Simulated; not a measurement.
# C_P in AlP (F-43m), charge −1

Aim: the structure, spin and electronic states of C_P in AlP (F-43m) with charge −1. The model is a cell of 64 host atoms with 1 P taken out and 1 C put in.

Method: plane-wave PAW DFT, PBEsol; relaxation and single points of a defect supercell at fixed charge in a uniform background.

## (1) The starting structure

The cell holds 64 atoms: 32 Al, 31 P and 1 C. Cell: a = 10.940 Å, b = 10.940 Å, c = 10.940 Å, α = 90.0°, β = 90.0°, γ = 90.0°. It derives from AlP (space group F-43m). Nearest the centre at fractional (0.375, 0.375, 0.375): C8 at 0.00 Å, Al12 at 2.37 Å, Al19 at 2.37 Å, Al34 at 2.37 Å, Al57 at 2.37 Å, P53 at 3.87 Å, P46 at 3.87 Å, P31 at 3.87 Å. The cell carries charge −1.

Coordinates:

```xyz
64
Lattice="10.9400 0.0000 0.0000 0.0000 0.0000 -10.9400 0.0000 10.9400 0.0000" Properties=species:S:1:pos:R:3 pbc="T T T"
Al    0.0000    0.0000    0.0000
Al    0.0000    2.7350   -2.7350
Al    2.7350    2.7350    0.0000
Al    2.7350    0.0000   -2.7350
P     1.3675    4.1025   -1.3675
P     1.3675    1.3675   -4.1025
P     4.1025    1.3675   -1.3675
C     4.1025    4.1025   -4.1025
Al    0.0000    5.4700    0.0000
Al    0.0000    8.2050   -2.7350
Al    2.7350    8.2050    0.0000
Al    2.7350    5.4700   -2.7350
P     1.3675    9.5725   -1.3675
P     1.3675    6.8375   -4.1025
P     4.1025    6.8375   -1.3675
P     4.1025    9.5725   -4.1025
Al    0.0000    0.0000   -5.4700
Al    0.0000    2.7350   -8.2050
Al    2.7350    2.7350   -5.4700
Al    2.7350    0.0000   -8.2050
P     1.3675    4.1025   -6.8375
P     1.3675    1.3675   -9.5725
P     4.1025    1.3675   -6.8375
P     4.1025    4.1025   -9.5725
Al    0.0000    5.4700   -5.4700
Al    0.0000    8.2050   -8.2050
Al    2.7350    8.2050   -5.4700
Al    2.7350    5.4700   -8.2050
P     1.3675    9.5725   -6.8375
P     1.3675    6.8375   -9.5725
P     4.1025    6.8375   -6.8375
P     4.1025    9.5725   -9.5725
Al    5.4700    0.0000    0.0000
Al    5.4700    2.7350   -2.7350
Al    8.2050    2.7350    0.0000
Al    8.2050    0.0000   -2.7350
P     6.8375    4.1025   -1.3675
P     6.8375    1.3675   -4.1025
P     9.5725    1.3675   -1.3675
P     9.5725    4.1025   -4.1025
Al    5.4700    5.4700    0.0000
Al    5.4700    8.2050   -2.7350
Al    8.2050    8.2050    0.0000
Al    8.2050    5.4700   -2.7350
P     6.8375    9.5725   -1.3675
P     6.8375    6.8375   -4.1025
P     9.5725    6.8375   -1.3675
P     9.5725    9.5725   -4.1025
Al    5.4700    0.0000   -5.4700
Al    5.4700    2.7350   -8.2050
Al    8.2050    2.7350   -5.4700
Al    8.2050    0.0000   -8.2050
P     6.8375    4.1025   -6.8375
P     6.8375    1.3675   -9.5725
P     9.5725    1.3675   -6.8375
P     9.5725    4.1025   -9.5725
Al    5.4700    5.4700   -5.4700
Al    5.4700    8.2050   -8.2050
Al    8.2050    8.2050   -5.4700
Al    8.2050    5.4700   -8.2050
P     6.8375    9.5725   -6.8375
P     6.8375    6.8375   -9.5725
P     9.5725    6.8375   -6.8375
P     9.5725    9.5725   -9.5725
```

Known beforehand: the electronic dielectric constant, 8.28, and the static one, 10.40, computed on the host (DFPT, PBEsol, on the LDA cell), and a cell off the functional's own equilibrium shifts the ionic part.

The cell's shortest repeat is 10.9 Å.

## (2) Relaxation, PBEsol

Each atom starts 0.05 Å or so off its site in a random direction: a symmetric start keeps its symmetry, and would miss off-centre moves and Jahn–Teller distortions. Forces are taken at the zone centre alone. The cell holds 1 electron more than the neutral one, with a uniform background that keeps it neutral on the whole.

Input file qm1.relax_smeared/input.yaml:

```yaml
crystal:
  lattice:
    - [5.47, 0.0, 0.0]
    - [0.0, 0.0, -5.47]
    - [0.0, 5.47, 0.0]
  atoms:
    - { symbol: Al, position: [0.0, 0.0, 0.0] }
    - { symbol: Al, position: [0.0, 0.5, 0.5] }
    - { symbol: Al, position: [0.5, 0.0, 0.5] }
    - { symbol: Al, position: [0.5, 0.5, 0.0] }
    - { symbol: P, position: [0.25, 0.25, 0.75] }
    - { symbol: P, position: [0.25, 0.75, 0.25] }
    - { symbol: P, position: [0.75, 0.25, 0.25] }
    - { symbol: P, position: [0.75, 0.75, 0.75] }
  supercell: [2, 2, 2]
  defects: [{ substitution: { at: 7, symbol: C } }]
total_charge: -1
basis:
  ecutwfc: 420
  xc_grid: 2
hamiltonian:
  xc: pbesol
kpoints:
  mp_grid: { grid: [1, 1, 1] }
scf:
  occupations: { method: fermi_dirac, width: 0.01 }
  max_iter: 80
output:
  forces: true
  charged_corrections: { epsilon: 8.28, static_epsilon: 10.4 }
relax:
  f_tol: 0.01
  max_steps: 80
  random_displacement: { amplitude: 0.05, seed: 7 }
checkpoint:
  write: "../qm1.relax_smeared.run"
  compress: false
  write_wavefunctions: true
  write_every: 100000
```

Started as:

```console
$ dft run input.yaml --threads 4 --pin off --max-ram 7536MiB --backend cpu --events-out ev --progress --plain --runs-dir out
```

Numbers of over 12 decimals in the logs are rounded to 6 here.

The log of the run:

```text
[... repeated set-up lines and file paths are left out, and long positions are rounded to six places ...]
Engine: dft, aarch64-unknown-linux-gnu
Pseudopotentials: kind: paw
Pseudopotential: Al, paw, valence charge 3, recommended cutoff 420 eV (normal), Al.paw
Pseudopotential: P, paw, valence charge 5, recommended cutoff 420 eV (normal), P.paw
Pseudopotential: C, paw, valence charge 4, recommended cutoff 420 eV (normal), C.paw
Functional definition: PBEsol
  exchange = pbesol_x
  correlation = pbesol_c
Crystal: 64 atoms, lattice volume = 1309.339 Å³
Basis set: ecut = 420 eV, 25677 PW (Γ), exchange–correlation on 150×150×150 points (8 copies of the dense FFT grid, shifted against one another)
Bands: 192, of which v1, the nominal top of the filled ones, is band 128 counted from 1 (127 counted from 0)
Symmetry: 1 space group operations
k-points: 1
Non-local potential: Al, projectors of the file, l = 0: 2, l = 1: 2, l = 2: 1
Non-local potential: P, projectors of the file, l = 0: 2, l = 1: 2, l = 2: 2
Non-local potential: C, projectors of the file, l = 0: 2, l = 1: 2, l = 2: 1
PAW form: soft (Blöchl's): semilocal exchange-correlation on the pseudo side does not see the compensation charge
PAW frozen core: Al, regenerated for the run's functional, and the local potential with it (the file was generated under x = pbe(κ = 0.804, μ = 0.219515), c = pbe(β = 0.066725))
PAW frozen core: P, regenerated for the run's functional, and the local potential with it (the file was generated under x = pbe(κ = 0.804, μ = 0.219515), c = pbe(β = 0.066725))
PAW frozen core: C, regenerated for the run's functional, and the local potential with it (the file was generated under x = pbe(κ = 0.804, μ = 0.219515), c = pbe(β = 0.066725))
PAW one-centre angular grid: Al, 110 points (default); XC on 64 Gauss nodes
PAW one-centre angular grid: P, 110 points (default); XC on 64 Gauss nodes
PAW one-centre angular grid: C, 110 points (default); XC on 64 Gauss nodes
Initial density: superposition of atomic densities (neutral atoms scaled as one to the charged cell's electrons: chi_scale 0, normalization atom), corrected by the library's trained network
Initial wavefunctions: pseudopotential atomic-orbital guess
Functional: x = pbesol(κ = 0.804, μ = 0.123457), c = pbesol(β = 0.046)
SCF iter   1: F=—  HF=-39995.869888 eV  |F-HF|=—  |Δ(HF+E_count)|=         —  Δρ=2.86e-3  dr2=3.30e-1  ethr=1.77e-3  ⟨swp⟩=8.0  Hψ=1040  notcnv=0  defer=34
preconditioner: auto → Resta (q_TF=auto, 2.079 Å⁻¹)  ε∞=4.8  [insulator: Δε(μ)=0.890 eV  Ē_g=8.380 eV  σ=0.010 eV  W_gap=1.00  n_scr=202 (ndim 8)  ℏωp=16.4 eV  f_vac=0.000  D(μ)=0.00/eV (n_scr^D=0)  ε∞_Penn≈4.8]
SCF iter   2: F=—  HF=-39995.797455 eV  |F-HF|=—  |Δ(HF+E_count)|=   7.24e-2  Δρ=1.62e-3  dr2=6.45e-2  ethr=1.29e-4  ⟨swp⟩=2.0  Hψ=299  notcnv=0  defer=58
SCF iter   3: F=—  HF=-39995.784363 eV  |F-HF|=—  |Δ(HF+E_count)|=   1.31e-2  Δρ=8.92e-4  dr2=2.81e-2  ethr=2.52e-5  ⟨swp⟩=3.0  Hψ=249  notcnv=0  defer=58
SCF iter   4: F=—  HF=-39995.780229 eV  |F-HF|=—  |Δ(HF+E_count)|=   4.13e-3  Δρ=2.98e-4  dr2=1.74e-3  ethr=1.10e-5  ⟨swp⟩=3.0  Hψ=237  notcnv=0  defer=58
SCF iter   5: F=—  HF=-39995.779747 eV  |F-HF|=—  |Δ(HF+E_count)|=   4.82e-4  Δρ=6.77e-5  dr2=7.59e-5  ethr=6.81e-7  ⟨swp⟩=2.0  Hψ=318  notcnv=0  defer=58
SCF iter   6: F=—  HF=-39995.779788 eV  |F-HF|=—  |Δ(HF+E_count)|=   4.08e-5  Δρ=1.58e-5  dr2=5.91e-6  ethr=2.96e-8  ⟨swp⟩=2.0  Hψ=231  notcnv=0  defer=58
SCF iter   7: F=-39995.779790 eV  HF=-39995.779790 eV  |F-HF|=1.56e-8  |Δ(HF+E_count)|=   2.18e-6  Δρ=3.43e-6  dr2=2.53e-7  ethr=9.77e-10  ⟨swp⟩=5.0  Hψ=552  notcnv=0
SCF 1 converged in 7 iterations: F = -39995.779790 eV  dr2 = 2.53e-7
  greatest PAW one-centre occupation: 0.775 electrons in one spin orbital (limit 2), on the P atom at site 37 (counted from 0), in its partial waves of l = 0
relax step   1: F+E_penalty+E_count = -39995.77978980 eV  Δ(F+E_penalty+E_count) = +0.000e0 eV  max|allowed force component| = 2.392e0 eV/Å  Δτ_max = 0.0000 Å  (7 SCF iters, dr2 threshold 2.50e-6 eV, accepted)
[... the SCF cycles and remarks between the steps are left out from here to the last step ...]
relax step   2: F+E_penalty+E_count = -39998.33535751 eV  Δ(F+E_penalty+E_count) = -2.556e0 eV  max|allowed force component| = 1.252e0 eV/Å  Δτ_max = 0.1988 Å  (6 SCF iters, dr2 threshold 1.00e-4 eV, accepted)
relax step   3: F+E_penalty+E_count = -39999.16753472 eV  Δ(F+E_penalty+E_count) = -8.322e-1 eV  max|allowed force component| = 3.132e-1 eV/Å  Δτ_max = 0.1973 Å  (5 SCF iters, dr2 threshold 9.79e-5 eV, accepted)
relax step   4: F+E_penalty+E_count = -39999.20408470 eV  Δ(F+E_penalty+E_count) = -3.655e-2 eV  max|allowed force component| = 3.850e-2 eV/Å  Δτ_max = 0.0323 Å  (5 SCF iters, dr2 threshold 6.14e-6 eV, accepted)
SCF iter   1: F=—  HF=-39999.207701 eV  |F-HF|=—  |Δ(HF+E_count)|=         —  Δρ=3.55e-4  dr2=1.70e-3  ethr=1.30e-5  ⟨swp⟩=6.0  Hψ=548  notcnv=0  defer=57
SCF iter   2: F=—  HF=-39999.207429 eV  |F-HF|=—  |Δ(HF+E_count)|=   2.72e-4  Δρ=1.95e-4  dr2=4.23e-4  ethr=6.64e-7  ⟨swp⟩=3.0  Hψ=300  notcnv=0  defer=57
SCF iter   3: F=—  HF=-39999.207355 eV  |F-HF|=—  |Δ(HF+E_count)|=   7.42e-5  Δρ=3.07e-5  dr2=1.32e-5  ethr=1.65e-7  ⟨swp⟩=3.0  Hψ=263  notcnv=0  defer=57
SCF iter   4: F=—  HF=-39999.206676 eV  |F-HF|=—  |Δ(HF+E_count)|=   6.79e-4  Δρ=1.33e-5  dr2=3.41e-6  ethr=5.16e-9  ⟨swp⟩=3.0  Hψ=263  notcnv=0  defer=57
SCF iter   5: F=—  HF=-39999.206675 eV  |F-HF|=—  |Δ(HF+E_count)|=   4.61e-7  Δρ=4.14e-6  dr2=3.08e-7  ethr=1.33e-9  ⟨swp⟩=2.0  Hψ=262  notcnv=0  defer=57
SCF iter   6: F=-39999.206675 eV  HF=-39999.206675 eV  |F-HF|=5.50e-9  |Δ(HF+E_count)|=   1.13e-8  Δρ=1.08e-6  dr2=1.97e-8  ethr=3.91e-11  ⟨swp⟩=6.0  Hψ=647  notcnv=0
SCF 5 converged in 6 iterations: F = -39999.206675 eV  dr2 = 1.97e-8
relax step   5: F+E_penalty+E_count = -39999.20667523 eV  Δ(F+E_penalty+E_count) = -2.591e-3 eV  max|allowed force component| = 1.838e-3 eV/Å  Δτ_max = 0.0081 Å  (6 SCF iters, accepted)
NSCF: frozen V_eff on 1 k-points
the band table was solved once a step of the walk had ended and its energy, with any forces and stress, was formed, with the checks that follow a solve (1179 applications of the Hamiltonian). They found nothing against the state; [...]
SCF converged after 6 iterations
Free energy (F): -39999.206675 eV
Harris-Foulkes:  -39999.206675 eV  (|F-HF|=5.50e-9)
Internal energy: -39999.206675 eV  (E = F + TS)
E sigma→0 (E₀):  -39999.206675 eV
Fermi energy:    5.615975 eV
--- Per-component energies (eV) ---
  E_band       = 127.045314
  E_kinetic    = 3021.354162
  E_local      = -2727.651232  (includes V_loc(G=0)·N_el)
  E_nonlocal   = 1423.610033
  E_hartree    = 828.805579
  E_xc         = -3208.047717
  E_vxc        = -2884.563241  (∫ρ·V_xc dr)
  E_paw        = -31829.909666  (= ΣΔE_a)
  E_vpaw       = -363.315414  (= ΣTr[D̂ρ^β])
  E_aug_tail   = 0.000019  (compensation charges beyond the density's cutoff)
  E_ewald      = -7509.430381
  E_core_change = 2.062528  (= ΣΔE_core)
  E_smearing   = -0.000000  (= −TS)
  E_closure    = -0.000000  (closes the sum)
  E_deformation_potential = -11.950733  (in the stress; not in F)
  Σ components = -39999.206675   (vs F -39999.206675, Δ=0.00e0)
--- Forces (eV/Å), atoms counted from 1 ---
  atom   1  Al    -0.00000648    -0.00009959    -0.00075557
  atom   2  Al    -0.00028645     0.00009510     0.00087654
  [... 2 atoms left out ...]
  atom   5  P     -0.00076674     0.00088675     0.00092006
  [... 2 atoms left out ...]
  atom   8  C     -0.00013868     0.00029707     0.00048841
  [... 3 atoms left out ...]
  atom  12  Al    -0.00093681     0.00093849     0.00135605
  [... 1 atom left out ...]
  atom  14  P     -0.00139640     0.00068618     0.00088794
  atom  15  P     -0.00060986     0.00039862     0.00029803
  [... 3 atoms left out ...]
  atom  19  Al     0.00000692     0.00066141    -0.00017040
  [... 3 atoms left out ...]
  atom  23  P     -0.00140779    -0.00150663    -0.00007280
  [... 7 atoms left out ...]
  atom  31  P      0.00139439     0.00168096    -0.00092939
  [... 2 atoms left out ...]
  atom  34  Al     0.00085677     0.00055763     0.00041152
  [... 22 atoms left out ...]
  atom  57  Al    -0.00024431     0.00055683    -0.00087306
  [... 7 atoms left out ...]
  max |Σ_I F_I| component: 5.41e-6 eV/Å
--- Charged-cell corrections in eV (Makov–Payne, q = -1.000 e, ε = 10.400) ---
  F (periodic)     = -39999.206675  (uncorrected; the corrections below are reported, never added to it)
  E_corr1          = +0.179546  (monopole, q²α_M/2εL)
  F Makov-Payne    = -39999.027129  (F + E_corr1; no measured alignment; for a localised charge, not one spread in a band: unchecked)
  no potential alignment in this run, which stands beside a crystal: run the host's input off dft write-host-input, and read the two finished runs by dft place-levels (neither reads a slab, a wire or a sheet, whose cell leaves a vacuum)
--- Band table (eV) ---
  k-point 0: bands = ["-6.5538", "-5.7056", "-5.6663", "-5.6662", [... 184 left out ...] "10.8528", "10.8529", "10.8610", "10.8612"]
--- Relaxed structure (5 steps of the walk, 5 accepted, 0 SCFs on fresh bases) ---
  F+E_penalty+E_count = -39999.20667523 eV   max|allowed force component| = 1.838e-3 eV/Å
  atoms:
    - { symbol: Al, position: [0.000603, 0.000301, -0.000256] }
    - { symbol: Al, position: [0.002424, 0.250296, 0.249712] }
    [... 2 atoms left out ...]
    - { symbol: P, position: [0.130474, 0.130189, 0.376204] }
    [... 2 atoms left out ...]
    - { symbol: C, position: [0.375398, 0.375082, 0.374481] }
    [... 3 atoms left out ...]
    - { symbol: Al, position: [0.269475, 0.269157, 0.480438] }
    [... 1 atom left out ...]
    - { symbol: P, position: [0.130481, 0.373391, 0.619416] }
    - { symbol: P, position: [0.373709, 0.130174, 0.619446] }
    [... 3 atoms left out ...]
    - { symbol: Al, position: [0.269461, 0.481030, 0.268551] }
    [... 3 atoms left out ...]
    - { symbol: P, position: [0.373741, 0.620025, 0.129626] }
    [... 7 atoms left out ...]
    - { symbol: P, position: [0.377045, 0.619960, 0.619394] }
    [... 2 atoms left out ...]
    - { symbol: Al, position: [0.481303, 0.269127, 0.268531] }
    [... 22 atoms left out ...]
    - { symbol: Al, position: [0.481343, 0.480995, 0.480433] }
    [... 7 atoms left out ...]
```

Run time: 22 s. Hardware: 4 threads of Arm Neoverse V2, shared host; peak memory 1.1 GiB; 85 s of CPU time.

The steps of the relaxation:

```
step  energy less that of the first step (eV)  largest force component (eV/Å)
   1                                   0.0000                          2.3917
   2                                  -2.5556                          1.2517
   3                                  -3.3877                          0.3132
   4                                  -3.4243                          0.0385
   5                                  -3.4269                          0.0018
```

The atoms that moved most (Å, from the sites as typed, ahead of the random displacement, the mean shift of all atoms taken out):

```
atom      dx      dy      dz  length
Al12   0.209  -0.209  -0.209   0.362
Al57  -0.208  -0.209   0.209   0.361
Al19   0.209   0.208   0.208   0.361
Al34  -0.209   0.208  -0.208   0.361
 P31   0.018  -0.056   0.056   0.081
  P5   0.056   0.019  -0.056   0.081
 P37  -0.056  -0.019  -0.055   0.081
 P14   0.056  -0.056   0.018   0.081
```

The largest force component ends at 0.0018 eV/Å, within the tolerance of 0.01 eV/Å. The energy fell by 3.43 eV, counted from the randomly displaced start.

Neighbours of C8 at the end:

```
atom  distance (Å)
Al12         2.007
Al57         2.007
Al34         2.007
Al19         2.007
 P31         3.789
 P38         3.789
 P23         3.789
  P6         3.789
 P37         3.789
  P5         3.789
 P53         3.789
 P21         3.789
 P14         3.789
 P46         3.789
  P7         3.789
 P15         3.790
```

(Continued in part 2 of 2.)

[Logs are printed without paths, hosts, clocks, repeated set-up lines and the standing remarks that a program may print on its own settings, such as how far it seeks lower states.]

[Hosts, paths, dates, database ids (printed as entryN), source tags and the programs' standing remarks are cut or masked in the printed files.]

[A defect's name tells the site on which it was built; relaxed atoms can leave that site.]

[For some hosts the program warned that the k-mesh of the response run may be too coarse for force constants and the static dielectric constant; such warnings are not shown here.]
